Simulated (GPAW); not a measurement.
Computed O K edges (GPAW, LDA, full core hole (charged cell), supercells with 5.6 to 6.8 Å between holes, Gaussian full width 0.9 eV up to 4 eV, rising linearly to 3.5 eV at 25 eV, without spin-orbit coupling) of these absorbers are given in random order:
A. TiZnO3 (R-3): 1 Ti at 1.89 Å, 1 Zn at 2.05 Å, 1 Ti at 2.11 Å and 1 Zn at 2.26 Å (4-fold, site symmetry 1)
B. CsLiMoO4 (F-43m): 1 Mo at 1.76 Å and 1 Li at 1.87 Å (linear, site symmetry 3m)
C. La2O3 (P-3m1): 6 La at 2.72 Å (octahedral, site symmetry -3m)

Energy from 525.7 eV of photon energy (total-energy differences plus the lowest empty eigenvalue of the charged cell, less 8.8 eV, the free-atom term for the hole's spin); mean of 1 over the first 20 eV. In the free atom LDA prices this hole about 4 eV below PBE, which is itself good to a few eV.

```
E (eV)  spectrum 1  spectrum 2  spectrum 3
  -2.0        0.00        0.00        0.00
  -1.5        0.00        0.00        0.00
  -1.0        0.02        0.00        0.01
  -0.5        0.33        0.01        0.26
   0.0        1.23        0.15        1.86
   0.5        1.39        0.75        2.79
   1.0        0.93        2.07        1.07
   1.5        0.49        3.06        1.75
   2.0        0.86        2.47        3.35
   2.5        2.03        1.68        2.19
   3.0        2.12        1.20        0.61
   3.5        1.39        1.08        0.15
   4.0        1.33        0.96        0.25
   4.5        1.37        1.10        0.54
   5.0        0.70        1.39        0.86
   5.5        0.41        1.64        0.97
   6.0        0.74        1.85        0.78
   6.5        1.12        1.66        0.58
   7.0        1.22        1.00        0.60
   7.5        1.22        0.58        0.77
   8.0        1.26        0.48        0.91
   8.5        1.25        0.53        0.95
   9.0        1.23        0.65        0.96
   9.5        1.25        0.73        1.03
  10.0        1.23        0.69        1.16
  10.5        1.21        0.58        1.25
  11.0        1.26        0.49        1.24
  11.5        1.34        0.46        1.14
  12.0        1.34        0.49        1.02
  12.5        1.25        0.55        0.90
  13.0        1.11        0.62        0.81
  13.5        0.94        0.69        0.78
  14.0        0.78        0.75        0.79
  14.5        0.65        0.79        0.81
  15.0        0.57        0.81        0.82
  15.5        0.53        0.81        0.80
  16.0        0.51        0.80        0.77
  16.5        0.52        0.78        0.75
  17.0        0.54        0.76        0.77
  17.5        0.57        0.77        0.81
  18.0        0.59        0.81        0.85
  18.5        0.61        0.86        0.87
  19.0        0.60        0.90        0.87
  19.5        0.58        0.93        0.84
  20.0        0.57        0.95        0.82
  20.5        0.58        0.97        0.80
  21.0        0.60        0.99        0.80
  21.5        0.63        1.01        0.81
  22.0        0.65        1.04        0.83
  22.5        0.67        1.07        0.84
  23.0        0.70        1.09        0.85
  23.5        0.73        1.10        0.86
  24.0        0.76        1.09        0.86
  24.5        0.80        1.07        0.86
  25.0        0.83        1.04        0.86
  25.5        0.85        1.00        0.86
  26.0        0.87        0.96        0.86
  26.5        0.88        0.91        0.86
  27.0        0.89        0.86        0.87
  27.5        0.88        0.82        0.88
  28.0        0.88        0.77        0.91
  28.5        0.88        0.74        0.93
```

Question: Which spectrum belongs to which crystal?

Spectrum 1 is A (rising edge 525.4 eV, maxima 0.3 eV (1.46) and 2.8 eV (2.27) above its zero). Spectrum 2 is C (rising edge 526.2 eV, maxima 1.5 eV (3.07) and 6.0 eV (1.86) above its zero). Spectrum 3 is B (rising edge 525.4 eV, maxima 0.2 eV (2.93) and 1.8 eV (3.35) above its zero). After the best relative shift (up to 4 eV allowed) the most alike pair, CsLiMoO4 (F-43m) and TiZnO3 (R-3), differs by 47 % r.m.s., the least alike, La2O3 (P-3m1) and CsLiMoO4 (F-43m), by 51 %. Between 0 and 20 eV on the axis shown, these two part most near 0.4 eV, where CsLiMoO4 (F-43m) is higher by 2.3. The rising edges span 0.8 eV, lowest for CsLiMoO4 (F-43m).

 Lifetime broadening is put in by hand, and intensities beyond about 20 eV depend on it. Meshes are coarse enough for small ripples in TiZnO3 (R-3), CsLiMoO4 (F-43m) and La2O3 (P-3m1). Some cells keep the holes under 6.5 Å apart, so shapes are probably not fully converged. La2O3 (P-3m1) has several inequivalent sites of the absorber; only the listed one is shown, while a measurement adds them all. The structures are entries of the Materials Project (computed), used as given.

Measured cost of this study's runs, whether or not they are used above (GPAW, LDA, cutoff 500 eV), on shared hosts:

| run | formula | atoms | k-mesh | spectrum's k-mesh | empty bands | core hole | hardware | wall time |
| --- | --- | --- | --- | --- | --- | --- | --- | --- |
| SCF | La2O3 | 5 | 7×7×4 | – | – | – | 4 MPI ranks of Arm Neoverse N1 | 42 s |
| SCF | La2O3 | 15 | 3×3×3 | – | – | – | 4 MPI ranks of Arm Neoverse N1 | 5.5 min |
| core-level spectrum | La2O3 | 15 | 3×3×3 | 4×4×4 | 179 | FCH | 4 MPI ranks of Arm Neoverse N1 | 19 min |
| SCF | CsLiMoO4 | 7 | 5×5×5 | – | – | – | 4 MPI ranks of Intel Xeon Platinum 8488C (Sapphire Rapids) | 14 s |
| SCF | CsLiMoO4 | 7 | 4×4×4 | – | – | – | 4 MPI ranks of Intel Xeon Platinum 8488C (Sapphire Rapids) | 12 s |
| core-level spectrum | CsLiMoO4 | 7 | 4×4×4 | 5×5×5 | 96 | FCH | 4 MPI ranks of Intel Xeon Platinum 8488C (Sapphire Rapids) | 36 s |
| SCF | TiZnO3 | 10 | 5×5×5 | – | – | – | 4 MPI ranks of Intel Xeon 6975P-C (Granite Rapids) | 64 s |
| SCF | TiZnO3 | 30 | 3×2×2 | – | – | – | 4 MPI ranks of Intel Xeon 6975P-C (Granite Rapids) | 2.1 min |
| core-level spectrum | TiZnO3 | 30 | 3×2×2 | 3×3×2 | 223 | FCH | 4 MPI ranks of Intel Xeon 6975P-C (Granite Rapids) | 5.4 min |
| SCF | TiZnO3 | 10 | 3×3×3 | – | – | – | 4 MPI ranks of Intel Xeon 6975P-C (Granite Rapids) | 17 s |

[Logs are printed without paths, hosts, clocks, repeated set-up lines and the standing remarks that a program may print on its own settings, such as how far it seeks lower states.]

[Hosts, paths, dates, database ids (printed as entryN), source tags and the programs' standing remarks are cut or masked in the printed files.]
